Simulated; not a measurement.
**G0W0 on several functionals: CuCl (Nantokite)**

How much of the starting functional survives in the G0W0 gap of CuCl (Nantokite)?

Main program and level: unnamed code; G0W0 on several functionals, plane waves, PAW.

The database entry behind the starting cell differs from later determinations by our own check (0.1 to 0.3 % short, probably kX units), so it need not match the best structure at ambient conditions.

In doubt: one-shot GW on d or f shells is unsure, so the values of those runs are not to be relied on.

## (1) The starting structure

Symmetry: F-43m, No. 216, cubic system. Conventional cell: a = 5.406 Å, b = 5.406 Å, c = 5.406 Å, α = 90.00°, β = 90.00°, γ = 90.00°. Nearest to Cu lie 4 Cl at 2.34 Å. Nearest to Cl lie 4 Cu at 2.34 Å. Farther neighbours and most contacts between anions are not listed.

The cell and positions come from the Crystallography Open Database and are kept as given unless a step says otherwise.

## (2) G0W0 on PBE

Now the one-shot GW correction: screening in the RPA, then the self-energy of the levels asked for. This step takes PAW set soft_1 files.

This step: G0W0 on PBE, plane waves, PAW; PAW set soft_1.

Contents of input.yaml:

```yaml
crystal:
  lattice:
    - [0.0, 2.70285, 2.70285]
    - [2.70285, 0.0, 2.70285]
    - [2.70285, 2.70285, 0.0]
  atoms:
    - { symbol: Cu, position: [0.0, 0.0, 0.0] }
    - { symbol: Cl, position: [0.25, 0.25, 0.25] }
kpoints:
  mp_grid: { grid: [6, 6, 6] }
hamiltonian:
  xc: pbe
  pseudopotentials: { kind: paw, paw: { folder: soft_1 } }
scf:
  occupations: { method: fixed }
gw:
  n_empty_bands: 117
  ecut_chi: 120
  qp_bands: [v2, c2]
  qp_kpoints: band_edges
  screening: { model: contour_deformation }
```

Run with:

```bash
> dft run input.yaml --threads 3 --pin off --max-ram 92160MiB --backend cuda --events-out ev --progress --plain --runs-dir out --devices 1 --max-vram 13GiB
```

Numbers of over 12 decimals in the logs are rounded to 6 here.

Log:

```text
GPUs: using 1 of 1 available (devices: 1).
Engine: dft, x86_64-unknown-linux-gnu
Pseudopotentials: kind: paw
Pseudopotential: Cu, paw, valence charge 19, recommended cutoff 420 eV (normal), soft_1/Cu.paw
Pseudopotential: Cl, paw, valence charge 7, recommended cutoff 420 eV (normal), soft_1/Cl.paw
Functional definition: PBE
  parameter kappa = 0.804
  parameter beta = 0.066725
  exchange = pbe_x(kappa = kappa, mu = beta*pi^2/3)
  correlation = pbe_c(beta = beta)
device memory: the entry about to start is reckoned to put 0.5 GiB on a device that reports 51.2 GiB free (of which the cap on the GPU budget leaves the run 13.0 GiB)
GPU FFT provider: cuFFT
GPU libraries: cuBLAS 13.8.2, cuFFT 12.4.0, cuSOLVER 12.3.4
Crystal: 2 atoms, lattice volume = 39.491 Å³
Basis set: ecut = 420 eV, 749 PW (Γ)
Bands: 17, of which v1, the nominal top of the filled ones, is band 13 counted from 1 (12 counted from 0)
Symmetry: 24 space group operations
Space group: F-43m (ITA 216), of the structure as read, at distance tolerance 3.4e-5 Å
k-points: 16 of 216 (time reversal used)
Non-local potential: Cu, projectors of the file, l = 0: 3, l = 1: 2, l = 2: 3, l = 3: 1
Non-local potential: Cl, projectors of the file, l = 0: 2, l = 1: 2, l = 2: 1
PAW form: soft (Blöchl's): semilocal exchange-correlation on the pseudo side does not see the compensation charge
PAW one-centre angular grid: Cu, 590 points (default); XC on 64 Gauss nodes
PAW one-centre angular grid: Cl, 110 points (default); XC on 64 Gauss nodes
Initial density: superposition of atomic densities (chi_scale 0.1, normalization cell, long waves kept (reshape's long-wave potential 0.00 eV rms))
Initial wavefunctions: pseudopotential atomic-orbital guess
GPU buffer pool allocated for 19683 grid points (all kernels)
GPU transforms: local potential and band sums: pruned to the plane-wave sphere, on 25×25×25
Functional: x = pbe(κ = 0.804, μ = 0.219515), c = pbe(β = 0.066725)
SCF iter   1: F=—  HF=-7706.286387 eV  |F-HF|=—  |Δ(HF+E_count)|=         —  Δρ=1.01e-1  dr2=3.36e0  ethr=3.10e-3  ⟨swp⟩=4.9  Hψ=1210  notcnv=0  defer=28
preconditioner: auto → none  [insulator: Δε(μ)=1.816 eV  Ē_g=11.499 eV  n_scr=14 (ndim 8)  ℏωp=25.1 eV  f_vac=0.098  ε∞_Penn≈5.8]
SCF iter   2: F=—  HF=-7706.579130 eV  |F-HF|=—  |Δ(HF+E_count)|=   2.93e-1  Δρ=1.71e-1  dr2=6.80e0  ethr=3.10e-3  ⟨swp⟩=3.8  Hψ=760  notcnv=0  defer=23  recentre
SCF iter   3: F=—  HF=-7705.473711 eV  |F-HF|=—  |Δ(HF+E_count)|=    1.11e0  Δρ=2.80e-2  dr2=2.79e-1  ethr=3.10e-3  ⟨swp⟩=2.9  Hψ=682  notcnv=0  defer=29
SCF iter   4: F=—  HF=-7705.422868 eV  |F-HF|=—  |Δ(HF+E_count)|=   5.08e-2  Δρ=1.08e-2  dr2=1.45e-2  ethr=1.07e-3  ⟨swp⟩=2.4  Hψ=508  notcnv=0  defer=28
SCF iter   5: F=—  HF=-7705.436928 eV  |F-HF|=—  |Δ(HF+E_count)|=   1.41e-2  Δρ=8.52e-3  dr2=1.40e-2  ethr=5.59e-5  ⟨swp⟩=2.0  Hψ=518  notcnv=0  defer=30
SCF iter   6: F=—  HF=-7705.437431 eV  |F-HF|=—  |Δ(HF+E_count)|=   5.03e-4  Δρ=1.84e-3  dr2=6.67e-4  ethr=5.39e-5  ⟨swp⟩=2.0  Hψ=377  notcnv=0  defer=30
SCF iter   7: F=—  HF=-7705.437389 eV  |F-HF|=—  |Δ(HF+E_count)|=   4.22e-5  Δρ=2.22e-4  dr2=1.00e-5  ethr=2.56e-6  ⟨swp⟩=2.5  Hψ=350  notcnv=0  defer=10
SCF iter   8: F=—  HF=-7705.437389 eV  |F-HF|=—  |Δ(HF+E_count)|=   1.72e-8  Δρ=2.67e-5  dr2=1.92e-7  ethr=3.85e-8  ⟨swp⟩=2.5  Hψ=435  notcnv=0
SCF iter   9: F=-7705.437389 eV  HF=-7705.437389 eV  |F-HF|=1.09e-8  |Δ(HF+E_count)|=   1.71e-8  Δρ=4.96e-6  dr2=7.57e-9  ethr=3.85e-10  ⟨swp⟩=4.9  Hψ=1091  notcnv=0
SCF 1 converged in 9 iterations: F = -7705.437389 eV  dr2 = 7.57e-9
  greatest PAW one-centre occupation: 1.000 electrons in one spin orbital (limit 2), on the Cu atom at site 0 (counted from 0), in its partial waves of l = 0
device memory: the entry about to start is reckoned to put 0.5 GiB on a device that reports 52.5 GiB free (of which the cap on the GPU budget leaves the run 13.0 GiB)
NSCF: frozen V_eff on 16 k-points, pencils in batches of 32, up to order 68
the band table was solved once the SCF had ended and its energy, with any forces and stress, was formed, with the checks that follow a solve (1512 applications of the Hamiltonian). They found nothing against the state; the energy, forces and stress were not computed again (output.eigenvalues in the input reference)
device memory: the entry about to start is reckoned to put 2.0 GiB on a device that reports 54.9 GiB free (of which the cap on the GPU budget leaves the run 13.0 GiB)
NSCF: frozen V_eff on 16 k-points
G₀W₀ screening: q 1/16
[... further progress lines ...]
device memory: the entry about to start is reckoned to put 0.3 GiB on a device that reports 58.8 GiB free (of which the cap on the GPU budget leaves the run 13.0 GiB)
NSCF: frozen V_eff on 1 k-points
device memory: the entry about to start is reckoned to put 0.3 GiB on a device that reports 58.8 GiB free (of which the cap on the GPU budget leaves the run 13.0 GiB)
NSCF: frozen V_eff on 1 k-points
SCF converged after 9 iterations
Free energy (F): -7705.437389 eV
Harris-Foulkes:  -7705.437389 eV  (|F-HF|=1.09e-8)
Internal energy: -7705.437389 eV  (E = F + TS)
E sigma→0 (E₀):  -7705.437389 eV
Fermi energy:    7.295046 eV
--- Per-component energies (eV) ---
  E_band       = -520.945582
  E_kinetic    = 412.647687
  E_local      = -6313.218874  (includes V_loc(G=0)·N_el)
  E_nonlocal   = 938.300695
  E_hartree    = 2703.732632
  E_xc         = -173.911651
  E_vxc        = -202.236007  (∫ρ·V_xc dr)
  E_paw        = -2485.189172  (= ΣΔE_a)
  E_vpaw       = -763.896529  (= ΣTr[D̂ρ^β])
  E_aug_tail   = 0.001132  (compensation charges beyond the density's cutoff)
  E_ewald      = -2787.799838
  E_smearing   = -0.000000  (= −TS)
  E_closure    = 0.000000  (closes the sum)
  Σ components = -7705.437389   (vs F -7705.437389, Δ=0.00e0)
--- Band table (eV; the first three rows and the last of 16) ---
  k-point 0: bands = [... 9 lower, 5.7986, 7.2950, 7.2950, 7.2950, 7.8358, 13.9409, 13.9409, 13.9409]
  k-point 1: bands = [... 9 lower, 5.7864, 6.7648, 7.1694, 7.1694, 8.8397, 13.4527, 14.2585, 14.2585]
  k-point 2: bands = [... 9 lower, 5.8152, 6.1804, 6.8952, 6.8952, 9.9437, 13.5006, 14.4698, 14.4698]
  k-point 15: bands = [... 9 lower, 5.7381, 5.9736, 6.1767, 6.4506, 11.7445, 12.2680, 15.3437, 15.5831]
--- G₀W₀: contour deformation, 8 samples at zero and on the imaginary axis and 3 off it, 216 q-points, 117 empty bands' worth ---
  eigenvalues of the whole cell's RPA ε∞ on this k-mesh (on a slab, of 1 + 4πα/V) = 7.1834, 7.1834, 7.1834; static W/v taken at q = 0 is 0.139210
  bands read: the sum over 130 bands ends inside a degenerate multiplet in 2 slots, whose members it reads at an even weight; the widest, k=3: bands 130 to 131 (counted from 1) at 1/2 each
  gw.qp_kpoints: band_edges: 10 of 16 stored k-points solved, in 1 pass; an edge of the gap read off the rows below is read off those points alone
    valence top: of the k-points left out ik 13 came nearest to being solved in a further pass, in band 13 (counted from 1, as in the quasiparticle table): it holds the edge there only if its correction is more favourable than any solved in that band by at least 0.618 eV; those differ by 0.050 eV
    conduction bottom: of the k-points left out ik 6 came nearest to being solved in a further pass, in band 14 (counted from 1, as in the quasiparticle table): it holds the edge there only if its correction is more favourable than any solved in that band by at least 3.056 eV; those differ by 0.231 eV
  `?` marks the rows in doubt; gw_qp.tsv's column doubts and the gw_qp event give each row's grounds
    ik  band        ε_KS         Σx   Σc(E_QP)       V_xc       Z   E_QP_lin       E_QP  E_QP is
     0    12      7.2950   -42.0073     6.9539   -34.2140  0.6478     6.6175     6.4557  root ?
     0    13      7.2950   -42.0073     6.9539   -34.2140  0.6478     6.6175     6.4557  root ?
     0    14      7.8358    -7.4534    -4.0289   -11.7596  0.7341     8.1301     8.1132  root
     0    15     13.9409    -6.5065    -4.8375   -11.7900  0.7112    14.4776    14.3868  root ?
     1    12      7.1694   -42.1943     7.1008   -34.2404  0.6450     6.4778     6.3164  root ?
     1    13      7.1694   -42.1943     7.1008   -34.2404  0.6450     6.4778     6.3164  root ?
     1    14      8.8397    -8.8275    -3.9240   -13.0551  0.7248     9.1651     9.1433  root
     1    15     13.4527    -6.7728    -4.7168   -11.9120  0.7107    13.9430    13.8750  root ?
     2    12      6.8952   -42.2440     7.3414   -34.0259  0.6393     6.1774     6.0185  root ?
     2    13      6.8952   -42.2440     7.3414   -34.0259  0.6393     6.1774     6.0185  root ?
     2    14      9.9437    -7.7882    -4.4514   -12.6399  0.7230    10.3990    10.3440  root ?
     2    15     13.5006    -7.6557    -4.6928   -12.7068  0.6996    13.8949    13.8589  root
     3    12      6.7291   -41.9343     7.4126   -33.6326  0.6365     5.9968     5.8400  root ?
     3    13      6.7291   -41.9343     7.4126   -33.6326  0.6365     5.9968     5.8400  root ?
     3    14     10.1785    -7.8867    -4.4265   -12.7331  0.7250    10.6664    10.5985  root ?
     3    15     14.1030    -8.1202    -4.8151   -13.2279  0.6861    14.4121    14.3955  root
     4    12      6.9769   -42.3342     7.2906   -34.1829  0.6401     6.2746     6.1162  root ?
     4    13      6.9769   -42.3342     7.2906   -34.1829  0.6401     6.2746     6.1162  root ?
     4    14      9.1903    -9.3505    -3.8669   -13.5203  0.7229     9.5150     9.4931  root
     4    15     12.9198    -6.5882    -4.6828   -11.7068  0.7177    13.4364    13.3556  root ?
     5    12      6.7033   -42.6721     7.5971   -34.1973  0.6331     5.9805     5.8257  root ?
     5    13      6.8176   -42.9292     7.5250   -34.5381  0.6357     6.1075     5.9517  root ?
     5    14     10.3479    -8.6528    -4.3668   -13.4035  0.7159    10.7788    10.7318  root ?
     5    15     12.6419    -7.8244    -4.5276   -12.7824  0.7133    13.1462    13.0723  root ?
     7    12      6.4589   -43.5039     7.9755   -34.6491  0.6249     5.7290     5.5795  root ?
     7    13      6.8125   -42.8036     7.5355   -34.3836  0.6366     6.0856     5.9280  root ?
     7    14     10.9167    -8.3703    -4.7029   -13.5274  0.7107    11.4643    11.3710  root ?
     7    15     13.3127    -8.5329    -4.2264   -13.0704  0.7053    13.6461    13.6239  root
     8    12      6.6644   -42.5498     7.5815   -34.1020  0.6318     5.9509     5.7981  root ?
     8    13      7.0946   -42.5349     7.2406   -34.4288  0.6431     6.3905     6.2291  root ?
     8    14      9.9397    -8.5609    -4.3658   -13.3094  0.7176    10.3669    10.3224  root ?
     8    15     13.1876    -7.7163    -4.5619   -12.6960  0.7114    13.6717    13.6054  root ?
     9    12      6.4298   -43.5054     8.0190   -34.6055  0.6239     5.6980     5.5489  root ?
     9    13      6.4298   -43.5054     8.0190   -34.6055  0.6239     5.6980     5.5489  root ?
     9    14     10.6775    -8.8692    -3.8726   -13.0213  0.7195    10.9744    10.9570  root
     9    15     11.8519    -9.3425    -4.2050   -14.3501  0.7122    12.4734    12.6545  root ?
    12    12      6.1874   -44.2505     8.4021   -34.9663  0.6155     5.4483     5.3053  root ?
    12    13      6.1874   -44.2505     8.4021   -34.9663  0.6155     5.4483     5.3053  root ?
    12    14     10.7171   -10.8876    -3.1496   -14.2602  0.7232    10.9495    10.9400  root
    12    15     11.7349   -10.9217    -4.0065   -15.7500  0.7090    12.3752    12.5568  root ?
```

It took 20 s on 1 × NVIDIA H100 80GB HBM3 (shared by 6 runs) with 3 threads of AMD EPYC 7R13 (Zen 3), shared host; peak memory 1.1 GiB.

Numbers from this step:

| Property | Result |
| --- | --- |
| bands summed | 130 |
| RPA ε∞ on this mesh (eigenvalues) | 7.183, 7.183, 7.183 |
| plane waves in the screening matrix | 113 |
| q-points in the mesh | 216 |
| G0W0 gap on the mesh | 1.657 eV |
| k of the valence top | 0, 0, 0 |
| k of the conduction bottom | 0, 0, 0 |
| starting gap on the mesh | 0.5408 eV |
| Z at the valence top | 0.6478 |
| Z at the conduction bottom | 0.7341 |
| least direct G0W0 gap on the computed points | 1.657 eV |

The gap on the mesh goes from 0.54 eV to 1.66 eV, a correction of +1.12 eV. The program marks an edge row as in doubt. Between the two edge states, bare exchange in place of the xc potential would open the gap by 12.10 eV, and correlation takes back 10.98 eV.

(Part 1 of 2 ends here.)

[Paths, hosts, dates, memory and timing lines, banners, echoed tables and standing remarks are left out of the program output.]

[Logs are printed without paths, hosts, clocks, repeated set-up lines and the standing remarks that a program may print on its own settings, such as how far it seeks lower states.]

[Runs of the session that timed out or met a known fault of the program may be left out.]

[Cells called generated may have been cut or substituted from an entry of the Crystallography Open Database or the Materials Project.]

[Hosts, paths, dates, database ids (printed as entryN), source tags and the programs' standing remarks are cut or masked in the printed files.]
